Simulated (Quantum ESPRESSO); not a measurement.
**Collinear magnetic orders of KFeF3 with Quantum ESPRESSO**

Aim: find out which collinear order of KFeF3 costs least.

Program: Quantum ESPRESSO 7.5. Level of theory: PBE with U = 4.5 eV on Fe d (ortho-atomic projectors); plane waves with GBRV 1.5 PBE potentials, no spin-orbit coupling. Results are calculated unless marked as measured.

## (1) The structure

The structure is cubic, space group Pm-3m (No. 221). Conventional cell: a = 4.120 Å, b = 4.120 Å, c = 4.120 Å, α = 90.00°, β = 90.00°, γ = 90.00°. Nearest to K lie 12 F at 2.91 Å. Nearest to Fe lie 6 F at 2.06 Å. Nearest to F lie 2 Fe at 2.06 Å and 4 K at 2.91 Å. Farther neighbours and most contacts between anions are not listed.

Structure file:

```cif
data_structure
_symmetry_space_group_name_H-M 'P 1'
_symmetry_Int_Tables_number 1
_cell_length_a 4.1198
_cell_length_b 4.1198
_cell_length_c 4.1198
_cell_angle_alpha 90.000
_cell_angle_beta 90.000
_cell_angle_gamma 90.000
_cell_volume 69.92
loop_
_atom_site_label
_atom_site_type_symbol
_atom_site_fract_x
_atom_site_fract_y
_atom_site_fract_z
_atom_site_occupancy
K1 K 0.50000 0.50000 0.50000 1
Fe2 Fe 0.00000 0.00000 0.00000 1
F3 F 0.50000 0.00000 0.00000 1
F4 F 0.00000 0.50000 0.00000 1
F5 F 0.00000 0.00000 0.50000 1
```

The cell comes from the Crystallography Open Database.

## (2) Run 1 (ferro +)

The signs are those of the starting moments on the seeded atoms, the atoms that are given a moment.

Contents of pw.in:

```
&CONTROL
  calculation = 'scf'
  prefix = 'pwscf'
  outdir = './tmp'
  pseudo_dir = './pseudo'
  disk_io = 'nowf'
/
&SYSTEM
  ibrav = 0
  celldm(1) = 8
  nat = 5
  ntyp = 3
  ecutwfc = 40
  ecutrho = 280
  nbnd = 34
  occupations = 'smearing'
  smearing = 'fd'
  degauss = 0.00367493
  nspin = 2
  starting_magnetization(1) = 0
  starting_magnetization(2) = 0.25
  starting_magnetization(3) = 0
/
&ELECTRONS
  conv_thr = 1d-08
  electron_maxstep = 150
  mixing_beta = 0.3
/
ATOMIC_SPECIES
K      39.0983 k_pbe_v1.4.uspp.F.UPF
Fe     55.8450 fe_pbe_v1.5.uspp.F.UPF
F      18.9984 f_pbe_v1.4.uspp.F.UPF
CELL_PARAMETERS alat
   0.9731617110292    0.0000000000000    0.0000000000000
   0.0000000000000    0.9731617110292    0.0000000000000
   0.0000000000000    0.0000000000000    0.9731617110292
ATOMIC_POSITIONS crystal
K       0.5000000000    0.5000000000    0.5000000000
Fe      0.0000000000    0.0000000000    0.0000000000
F       0.5000000000    0.0000000000    0.0000000000
F       0.0000000000    0.5000000000    0.0000000000
F       0.0000000000    0.0000000000    0.5000000000
K_POINTS automatic
6 6 6 0 0 0
HUBBARD {ortho-atomic}
U Fe-3d 4.5000
```

Run with:

```console
OMP_NUM_THREADS=1 mpirun -n 4 pw.x -nk 4 -in pw.in > pw.out
```

What it wrote:

```text
Program PWSCF v.7.5 starts

     Message from routine setup:
     using ibrav=0 with symmetry is DISCOURAGED, use correct ibrav instead

     K-points division:     npool     =       4
     Subspace diagonalization in iterative solution of the eigenvalue problem:

     G-vector sticks info
     --------------------
     sticks:   dense  smooth     PW     G-vecs:    dense   smooth      PW
     Sum        1353     777    241                37385    16135    2777

     Using Slab Decomposition

     bravais-lattice index     =            0
     lattice parameter (alat)  =       8.0000  a.u.
     unit-cell volume          =     471.8729 (a.u.)^3
     number of atoms/cell      =            5
     number of atomic types    =            3
     number of electrons       =        46.00
     number of Kohn-Sham states=           34
     kinetic-energy cutoff     =      40.0000  Ry
     charge density cutoff     =     280.0000  Ry
     scf convergence threshold =      1.0E-08
     mixing beta               =       0.3000
     number of iterations used =            8  plain     mixing
     Exchange-correlation=  SLA  PW   PBX  PBC
                           (   1   4   3   4   0   0   0)
     Hubbard projectors: ortho-atomic
     Hubbard parameters of DFT+U (Dudarev formulation) in eV:
     U(Fe-3d) =  4.5000

     Internal variables: lda_plus_u =T, lda_plus_u_kind = 0

     Internal variables: orbital_resolved =F, hub_pot_fix =F, apply_U = F

     celldm(1)=   8.000000  celldm(2)=   0.000000  celldm(3)=   0.000000
     celldm(4)=   0.000000  celldm(5)=   0.000000  celldm(6)=   0.000000

     crystal axes: (cart. coord. in units of alat)
               a(1) = (   0.973162   0.000000   0.000000 )
               a(2) = (   0.000000   0.973162   0.000000 )
               a(3) = (   0.000000   0.000000   0.973162 )

     reciprocal axes: (cart. coord. in units 2 pi/alat)
               b(1) = (  1.027578  0.000000  0.000000 )
               b(2) = (  0.000000  1.027578  0.000000 )
               b(3) = (  0.000000  0.000000  1.027578 )

     PseudoPot. # 1 for K  read from file:
     k_pbe_v1.4.uspp.F.UPF
     Pseudo is Ultrasoft + core correction, Zval =  9.0
     Generated by new atomic code, or converted to UPF format
     Using radial grid of  841 points,  6 beta functions with:
                l(1) =   0
                l(2) =   0
                l(3) =   1
                l(4) =   1
                l(5) =   2
                l(6) =   2
     Q(r) pseudized with  6 coefficients,  rinner =    1.500   1.500   1.500
                                                       1.500   1.500

     PseudoPot. # 2 for Fe read from file:
     fe_pbe_v1.5.uspp.F.UPF
     Pseudo is Ultrasoft + core correction, Zval = 16.0
     Generated by new atomic code, or converted to UPF format
     Using radial grid of  861 points,  6 beta functions with:
                l(1) =   0
                l(2) =   0
                l(3) =   1
                l(4) =   1
                l(5) =   2
                l(6) =   2
     Q(r) pseudized with  8 coefficients,  rinner =    1.000   1.000   1.000
                                                       1.000   1.000

     PseudoPot. # 3 for F  read from file:
     f_pbe_v1.4.uspp.F.UPF
     Pseudo is Ultrasoft, Zval =  7.0
     Generated by new atomic code, or converted to UPF format
     Using radial grid of  799 points,  4 beta functions with:
                l(1) =   0
                l(2) =   0
                l(3) =   1
                l(4) =   1
     Q(r) pseudized with  8 coefficients,  rinner =    0.950   0.950   0.950

     atomic species   valence    mass     pseudopotential
     K                 9.00    39.09830     K ( 1.00)
     Fe               16.00    55.84500     Fe( 1.00)
     F                 7.00    18.99840     F ( 1.00)

     Starting magnetic structure
     atomic species   magnetization
     K               0.000
     Fe              0.250
     F               0.000

     48 Sym. Ops., with inversion, found

   Cartesian axes

     site n.     atom                  positions (alat units)
         1        K      tau(   1) = (   0.4865809   0.4865809   0.4865809  )
         2        Fe     tau(   2) = (   0.0000000   0.0000000   0.0000000  )
         3        F      tau(   3) = (   0.4865809   0.0000000   0.0000000  )
         4        F      tau(   4) = (   0.0000000   0.4865809   0.0000000  )
         5        F      tau(   5) = (   0.0000000   0.0000000   0.4865809  )

     number of k points=    20  Fermi-Dirac smearing, width (Ry)=  0.0037
                       cart. coord. in units 2pi/alat
        k(    1) = (   0.0000000   0.0000000   0.0000000), wk =   0.0046296
        k(    2) = (   0.0000000   0.0000000   0.1712631), wk =   0.0277778
        k(    3) = (   0.0000000   0.0000000   0.3425261), wk =   0.0277778
        k(    4) = (   0.0000000   0.0000000  -0.5137892), wk =   0.0138889
        k(    5) = (   0.0000000   0.1712631   0.1712631), wk =   0.0555556
        [... 15 further k-points ...]

     Dense  grid:    37385 G-vectors     FFT dimensions: (  45,  45,  45)

     Smooth grid:    16135 G-vectors     FFT dimensions: (  32,  32,  32)

     Check: negative core charge=   -0.000021
     Generating pointlists ...
     new r_m :   0.2839 (alat units)  2.2708 (a.u.) for type    1
     new r_m :   0.2007 (alat units)  1.6057 (a.u.) for type    2
     new r_m :   0.2007 (alat units)  1.6057 (a.u.) for type    3

     Initial potential from superposition of free atoms

     starting charge      44.4966, renormalised to      46.0000

     STARTING HUBBARD OCCUPATIONS:

     =================== HUBBARD OCCUPATIONS ===================
     ------------------------ ATOM    2 ------------------------
     Tr[ns(  2)] (up, down, total) =   5.00000  0.00000  5.00000
     Atomic magnetic moment for atom   2 =   5.00000
     [... lines left out ...]
     Number of occupied Hubbard levels =    5.0000

     Atomic wfc used for Hubbard projectors are orthogonalized

     Starting wfcs are   33 randomized atomic wfcs +    1 random wfcs

     Self-consistent Calculation

     iteration #  1     ecut=    40.00 Ry     beta= 0.30
     Davidson diagonalization with overlap
     ethr =  1.00E-02,  avg # of iterations =  6.1

     =================== HUBBARD OCCUPATIONS ===================
     ------------------------ ATOM    2 ------------------------
     Tr[ns(  2)] (up, down, total) =   4.96133  0.99954  5.96088
     Atomic magnetic moment for atom   2 =   3.96179
     [... lines left out ...]
     Number of occupied Hubbard levels =    5.9609

     Threshold (ethr) on eigenvalues was too large:
     Diagonalizing with lowered threshold

     Davidson diagonalization with overlap
     ethr =  3.65E-04,  avg # of iterations =  2.5

     total energy              =    -453.38613570 Ry
     estimated scf accuracy    <       0.17485343 Ry

     total magnetization       =     4.19 Bohr mag/cell
     absolute magnetization    =     4.19 Bohr mag/cell

     iteration #  2     ecut=    40.00 Ry     beta= 0.30
     Davidson diagonalization with overlap
     ethr =  3.80E-04,  avg # of iterations =  2.1

     total energy              =    -453.41207717 Ry
     estimated scf accuracy    <       0.05167139 Ry

     total magnetization       =     4.00 Bohr mag/cell
     absolute magnetization    =     4.00 Bohr mag/cell

     iteration #  3     ecut=    40.00 Ry     beta= 0.30
     Davidson diagonalization with overlap
     ethr =  1.12E-04,  avg # of iterations =  5.9

     total energy              =    -453.41394455 Ry
     estimated scf accuracy    <       0.01719616 Ry

     total magnetization       =     4.00 Bohr mag/cell
     absolute magnetization    =     4.01 Bohr mag/cell

     [... further iterations left out ...]

     iteration #  8     ecut=    40.00 Ry     beta= 0.30
     Davidson diagonalization with overlap
     ethr =  1.04E-08,  avg # of iterations =  2.3

     total energy              =    -453.41667808 Ry
     estimated scf accuracy    <       0.00000072 Ry

     total magnetization       =     4.00 Bohr mag/cell
     absolute magnetization    =     4.03 Bohr mag/cell

     iteration #  9     ecut=    40.00 Ry     beta= 0.30
     Davidson diagonalization with overlap
     ethr =  1.57E-09,  avg # of iterations =  3.5

     total energy              =    -453.41667869 Ry
     estimated scf accuracy    <       0.00000042 Ry

     total magnetization       =     4.00 Bohr mag/cell
     absolute magnetization    =     4.03 Bohr mag/cell

     iteration # 10     ecut=    40.00 Ry     beta= 0.30
     Davidson diagonalization with overlap
     ethr =  9.05E-10,  avg # of iterations =  2.1

     total energy              =    -453.41667893 Ry
     estimated scf accuracy    <       0.00000006 Ry

     total magnetization       =     4.00 Bohr mag/cell
     absolute magnetization    =     4.03 Bohr mag/cell

     iteration # 11     ecut=    40.00 Ry     beta= 0.30
     Davidson diagonalization with overlap
     ethr =  1.29E-10,  avg # of iterations =  2.6

     Magnetic moment per site  (integrated on atomic sphere of radius R)
     atom   1 (R=0.284)  charge=  7.6841  magn= -0.0023
     atom   2 (R=0.201)  charge= 13.3311  magn=  3.4984
     atom   3 (R=0.201)  charge=  6.6303  magn=  0.0687
     atom   4 (R=0.201)  charge=  6.6303  magn=  0.0687
     atom   5 (R=0.201)  charge=  6.6303  magn=  0.0687

     End of self-consistent calculation

     =================== HUBBARD OCCUPATIONS ===================
     ------------------------ ATOM    2 ------------------------
     Tr[ns(  2)] (up, down, total) =   4.96983  1.17422  6.14405
     Atomic magnetic moment for atom   2 =   3.79562
     [... lines left out ...]
     Number of occupied Hubbard levels =    6.1440

     [... lines left out ...]
     the Fermi energy is     8.7316 ev

!    total energy              =    -453.41667911 Ry
     estimated scf accuracy    <          5.6E-09 Ry
     smearing contrib. (-TS)   =      -0.00259927 Ry
     internal energy E=F+TS    =    -453.41407984 Ry

     The total energy is F=E-TS. E is the sum of the following terms:
     one-electron contribution =    -287.13095884 Ry
     hartree contribution      =     164.86939094 Ry
     xc contribution           =     -66.67190193 Ry
     ewald contribution        =    -264.61821481 Ry
     Hubbard energy            =       0.13760480 Ry

     total magnetization       =     4.00 Bohr mag/cell
     absolute magnetization    =     4.03 Bohr mag/cell

     convergence has been achieved in  11 iterations

=------------------------------------------------------------------------------=
   JOB DONE.
=------------------------------------------------------------------------------=
```

Elapsed: 7.5 s, on 4 MPI ranks of AMD EPYC 9R45, shared host; peak memory 0.48 GiB; 29 s of CPU time.

Spin moment in the atom's sphere by atom:

```csv
atom,spin moment in the atom's sphere (μB)
K1,0.00
Fe2,3.50
F3,0.07
F4,0.07
F5,0.07
```

This step gave:

- smearing term TS: 0.03536 eV
- magnetization: 4 μB
- absolute magnetization: 4.031 μB
- final state: ferromagnetic

Spin density in the ac plane at fractional y = 0.000, with atoms of Fe and F within 0.2 Å of it.

Ten even steps from '_' (0.0 e/Å³) to '@' (7.4 e/Å³), each cell a mean:
```
%%--____________________::##
--..______________________::
____________________________
____________________________
____________________________
____________________________
____________________________
____________________________
____________________________
____________________________
____________________________
..__________________________
==..____________________..--
@@==..__________________--%%
```
Columns run along a (4.1 Å), rows up along c (4.1 Å). Atoms in or near the plane, at fractional coordinates: Fe at (0.00, 0.00), F at (0.50, 0.00), F at (0.00, 0.50).

Valence density in the ac plane at fractional y = 0.000, with atoms of Fe and F within 0.2 Å of it. It is the smooth field of the valence electrons, not physical close to the nuclei.

Values in e/Å³, 14 rows by 14 columns, each cell a mean:
```
22 12  2  0  1  3  9 11  5  1  0  1  7 21
 8  4  1  0  0  1  3  4  2  1  0  1  2  7
 1  1  0  0  0  0  1  1  1  0  0  0  1  1
 0  0  0  0  0  0  0  0  0  0  0  0  0  0
 1  1  0  0  0  0  0  0  0  0  0  0  1  1
 6  3  1  0  0  0  0  0  0  0  0  1  2  5
12  6  1  0  0  0  0  0  0  0  0  1  4 11
11  5  1  0  0  0  0  0  0  0  0  1  3  9
 4  2  1  0  0  0  0  0  0  0  0  0  1  3
 1  1  0  0  0  0  0  0  0  0  0  0  0  1
 0  0  0  0  0  0  0  0  0  0  0  0  0  0
 2  1  0  0  0  1  1  1  1  0  0  0  1  2
14  6  1  0  1  2  5  6  3  1  0  1  4 12
22 14  2  0  1  4 11 12  6  1  0  1  8 22
```
Columns run along a (4.1 Å), rows up along c (4.1 Å). Atoms in or near the plane, at fractional coordinates: Fe at (0.00, 0.00), F at (0.50, 0.00), F at (0.00, 0.50).

(Continued in part 2 of 3.)

[Logs and program files are shortened in this print: banners, set-up blocks, solver, clock and traceback lines can be left out without a mark of their own.]

[Logs are printed without paths, hosts, clocks, repeated set-up lines and the standing remarks that a program may print on its own settings, such as how far it seeks lower states.]

[Hosts, paths, dates, database ids (printed as entryN), source tags and the programs' standing remarks are cut or masked in the printed files.]

[Where a cell is said to come from a database of computed structures, the database is the Materials Project.]
